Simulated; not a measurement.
# Bilayer CoSI: surface electronic structure, part 3 of 3

How far below the vacuum do the levels of bilayer CoSI lie, and where along the normal do they sit? Spin–orbit coupling is left out of the bands unless a step names it.

DFT, LDA, plane-wave PAW, default files, scalar-relativistic.

So far, work function, upper face (eV): step 3 (relaxing the atoms) 5.98; step 4 (layer-resolved bands, DOS and potential) 5.98.

### Step 5. A slab without images along the normal

Cutting the Coulomb interaction along the normal removes the images by another route.

Contents of input.yaml:

```yaml
crystal:
  lattice:
    - [3.5503180832, -1.0e-10, 0.0]
    - [1.776968663, 3.0736201558, 0.0]
    - [0.0, 0.0, 23.6056843898]
  atoms:
    - { symbol: S, position: [0.3125593743, 0.3125593743, 0.6544174509] }
    - { symbol: Co, position: [0.6458792361, 0.6458792361, 0.6117407315], spin: 2.0 }
    - { symbol: I, position: [0.9789558524, 0.9789558524, 0.5519298721] }
    - { symbol: S, position: [0.3103895841, 0.3103895841, 0.4508334043] }
    - { symbol: Co, position: [0.643636737, 0.643636737, 0.4099689634], spin: 2.0 }
    - { symbol: I, position: [-0.0231677469, -0.0231677469, 0.3452861668] }
  periodic: [true, true, false]
magnetization:
  spin_polarized: true
kpoints:
  mp_grid: { grid: [12, 12, 1] }
scf:
  occupations: { method: fermi_dirac, width: 0.05 }
  n_extra_bands: 8
hamiltonian:
  xc: lda
  pseudopotentials: { kind: paw }
output:
  forces: true
  write_potential: true
  volumetric_format: []
  dos:
    projected: true
    de: 0.05
    e_range: [-30, 12]
    method: { smearing: { sigma: 0.15, scheme: gaussian } }
```

The run is started by

```bash
$ dft run input.yaml --threads 4 --pin off --max-ram 12288MiB --backend cpu --events-out ev --progress --plain --runs-dir out
```

Elapsed: 42 s, on 4 threads of Intel Xeon 6975P-C (Granite Rapids), shared host; peak memory 1.6 GiB.

Numbers from this step:

* Fermi energy: -5.061 eV

This run's widths, added to any smearing of the DOS itself: Gaussian 0.45 eV, Lorentzian 0.1 eV plus 0.03 an eV of depth. The intensity by binding energy, zero at the Fermi level; values in % of the maximum within 13 eV:

| binding energy (eV) | 21.2 eV | 100 eV | 1486.7 eV | 5950 eV | 8047.8 eV |
| --- | --- | --- | --- | --- | --- |
| -1 | 1.34 | 0.901 | 1.12 | 1.06 | 1.02 |
| 0 | 26.2 | 16.9 | 18.4 | 13.9 | 12.8 |
| 1 | 96.7 | 89.9 | 91.7 | 54.6 | 48.7 |
| 2 | 45.7 | 28.6 | 36.5 | 33.0 | 31.1 |
| 3 | 82.1 | 34.9 | 53.2 | 65.3 | 63.6 |
| 4 | 75.1 | 30.5 | 50.0 | 63.4 | 61.9 |
| 5 | 50.5 | 12.5 | 35.8 | 69.2 | 69.9 |
| 6 | 38.0 | 6.13 | 29.8 | 64.0 | 64.9 |
| 7 | 26.0 | 3.23 | 21.3 | 48.6 | 49.3 |
| 8 | 2.65 | 0.527 | 2.49 | 5.37 | 5.48 |
| 9 | 0.900 | 0.307 | 1.32 | 2.75 | 2.86 |
| 10 | 0.513 | 0.313 | 1.54 | 3.17 | 3.32 |
| 11 | 0.342 | 0.576 | 3.12 | 6.11 | 6.33 |
| 12 | - | 4.58 | 22.8 | 37.9 | 37.7 |
| 13 | - | 5.27 | 42.8 | 89.2 | 92.5 |
| 14 | - | 1.66 | 29.5 | 105 | 122 |
| 15 | - | 1.04 | 20.1 | 70.6 | 81.8 |
| 16 | - | 0.419 | 7.30 | 24.2 | 27.8 |
| 17 | - | 0.134 | 1.57 | 4.89 | 5.56 |

Maxima picked by a test of local sharpness, so broad peaks and shoulders can be missing; peaks within 0.45 eV of a curve's cut are left out. Valence peaks, by row:

```csv
photon energy (eV),binding energy (eV),height (% of the maximum within 13 eV),main shell,its share (%)
21.2,6.25,41.37,I 5p,61.69
21.2,4.2,79.65,S 3p,50.17
21.2,3.15,86.06,S 3p,55.14
21.2,1.1,100,Co 3d,69.63
100,12.5,11.36,S 3s,82.31
100,6.2,6.356,Co 3d,56.55
100,4.1,31.11,Co 3d,73.49
100,3.15,35.7,Co 3d,72.1
100,2.35,30.67,Co 3d,81.7
100,1.2,100,Co 3d,96.55
1487,14.15,30.32,I 5s,74.09
1487,12.55,58.73,S 3s,84.9
1487,6.25,32.18,I 5p,62.67
1487,4.2,54.21,Co 3d,37.29
1487,3.15,54.92,Co 3d,38.88
1487,1.2,100,Co 3d,84.01
5950,14.15,109.3,I 5s,87.19
5950,12.6,100,S 3s,71.37
5950,6.25,68.91,I 5p,82.43
5950,5.2,71.76,I 5p,80.62
5950,4.3,72.49,I 5p,77.8
5950,3.15,67.84,I 5p,76.85
5950,1,54.82,I 5p,58.2
8048,14.15,127.4,I 5s,89.27
8048,12.6,100,S 3s,66.89
8048,6.25,69.68,I 5p,83.13
8048,5.2,72.83,I 5p,81.52
8048,4.3,71.17,I 5p,81.21
8048,3.15,66.14,I 5p,81.23
8048,0.95,49.07,I 5p,68.52
```

From the Fermi level. Planar mean, electrostatic potential against z:

z (Å), planar mean, electrostatic potential (eV) and a bar from the least value:
```
        0        4.1 ###########################
        1        4.1 ###########################
        2        4.1 ###########################
        3        4.1 ###########################
        4        4.1 ###########################
        5        4.1 ###########################
        6        4.0 ##########################
        7        1.6 ######################
        8       -4.5 ###########
        9       -6.4 ########
       10      -10.9 
       11       -4.6 ###########
       12        0.4 ####################
       13       -4.5 ###########
       14       -8.5 ####
       15       -9.4 ###
       16       -1.1 #################
       17        5.6 #############################
       18        6.0 ##############################
       19        6.0 ##############################
       20        6.0 ##############################
       21        6.0 ##############################
       22        6.0 ##############################
       23        6.0 ##############################
       24        6.0 ##############################
       25        6.0 ##############################
       26        6.0 ##############################
       27        6.0 ##############################
       28        6.0 ##############################
       29        6.0 ##############################
       30        6.0 ##############################
       31        5.1 ############################
       32        4.1 ###########################
       33        4.1 ###########################
       34        4.1 ###########################
       35        4.1 ###########################
       36        4.1 ###########################
       37        4.1 ###########################
       38        4.1 ###########################
```

Spectra as before, but with a recipe of its own (widths, and in some runs the light), which changes peak heights and what is resolved: Gaussian 0.45 eV, Lorentzian 0.1 eV plus 0.03 times the binding energy, unpolarised light, analyser at 54.7°, emission 75° from the normal, Fermi edge at 300 K; some photon energies differ too.

The two runs compared:

```
                      quantity  this run  base run  difference
work function, upper face (eV)    5.9843    5.9838      5.0e-4
work function, lower face (eV)    4.1377    4.1381     -4.0e-4
```

The work function move by 0.00 eV at most against the base run, so this change doesn't matter for them.

### Step 6. Other settings

This step: DFT, LDA, plane-wave PAW, default files, scalar-relativistic; changed: kpoints.mp_grid.grid = [10, 10, 1], scf.initial_density.chi_scale = 0.1.

Other settings are tried.

input.yaml, as its differences from that of step 5:

```diff
@@ -12,3 +12,2 @@
     - { symbol: I, position: [-0.0231677469, -0.0231677469, 0.3452861668] }
-  periodic: [true, true, false]
 magnetization:
@@ -16,3 +15,3 @@
 kpoints:
-  mp_grid: { grid: [12, 12, 1] }
+  mp_grid: { grid: [10, 10, 1] }
 scf:
@@ -20,2 +19,3 @@
   n_extra_bands: 8
+  initial_density: { chi_scale: 0.1 }
 hamiltonian:
@@ -32 +32,4 @@
     method: { smearing: { sigma: 0.15, scheme: gaussian } }
+efield:
+  axis: 3
+  dipole_correction: true
```

Wall time 17 s (4 threads); peak memory 1 GiB.

Residual by cycle:

cycle, log10 residual and a bar from the least value:
```
        1        2.1 ##############################
        2        1.7 #############################
        4       -0.4 ########################
        5       -0.7 #######################
        6       -2.2 ###################
        7       -2.5 ##################
        9       -4.2 ##############
       10       -5.5 ###########
       11       -5.8 ##########
       12       -6.2 #########
       14       -8.8 ##
       15       -9.7
```

The setting was moved on purpose (kpoints.mp_grid.grid = [10, 10, 1] and scf.initial_density.chi_scale = 0.1), yet the run converged, and its energy lies within 1 meV an atom of the base run's, at the same geometry.

Side by side:

```csv
quantity,this run,sound run,difference
free energy (eV),-26577.14,-26577.14,0.00402
energy at zero smearing (eV),-26577.12,-26577.13,0.00609
smearing term TS (eV),0.029317,0.025170,0.00415
Fermi energy (eV),2.2531,2.2658,-0.0127
gap by band count (eV),-0.61486,-0.72482,0.110
magnetization (μB),7.120e-6,8.319e-8,7.0e-6
absolute magnetization (μB),8.403e-6,7.069e-6,1.3e-6
DOS at the Fermi level (states/eV/cell),3.2948,2.9653,0.329
"work function, upper face (eV)",5.9923,5.9838,0.00850
"work function, lower face (eV)",4.158,4.1381,0.0199
```

One result that differs is the gap by band count, -0.615 eV against -0.725 eV.

### Step 7. What came out

| Quantity | Value |
| --- | --- |
| work function | 5.98 eV (other face 4.14 eV) |

The Fermi level of bilayer CoSI lies 5.98 eV (other face 4.14 eV) below the vacuum. At 21.2 eV the valence spectrum has its highest listed peaks within 10.8 eV at 1.2 eV (Co 3d), 2.4 eV (mixed, I 5p leading), 3.2 eV (mixed, S 3p leading), 4.2 eV (mixed, I 5p leading) and 5.2 eV (I 5p). At 1486.7 eV the valence spectrum has its highest listed peaks within 13 eV at 1.2 eV (Co 3d), 2.4 eV (mixed, Co 3d leading), 3.2 eV (mixed, I 5p leading), 4.2 eV (mixed, I 5p leading) and 12.6 eV (S 3s). The shell named is the one with most of the intensity, cross sections included, not always the one with most states there. In the main run, from 1486.7 eV towards hard X-rays the I 5s share grows by 18 points, as its cross section falls more slowly with photon energy than those of the shells it gains on. With Coulomb interaction cut along the normal, the work function stays within 0.02 eV. The structure comes from a computed Materials Project entry, not from a measurement. The in-plane lattice is the parent's, not this functional's own. Small or evenly spaced maxima in the DOS and spectra can be ripples of the k-mesh. Spin–orbit coupling is left out, which matters for the heavy atoms here.

[Logs are printed without paths, hosts, clocks, repeated set-up lines and the standing remarks that a program may print on its own settings, such as how far it seeks lower states.]

[Hosts, paths, dates, database ids (printed as entryN), source tags and the programs' standing remarks are cut or masked in the printed files.]

[Maps of the electrostatic potential energy from the program leave out the sawtooth potential of an applied field or a dipole correction, so their vacuum need not be flat; work functions include it.]
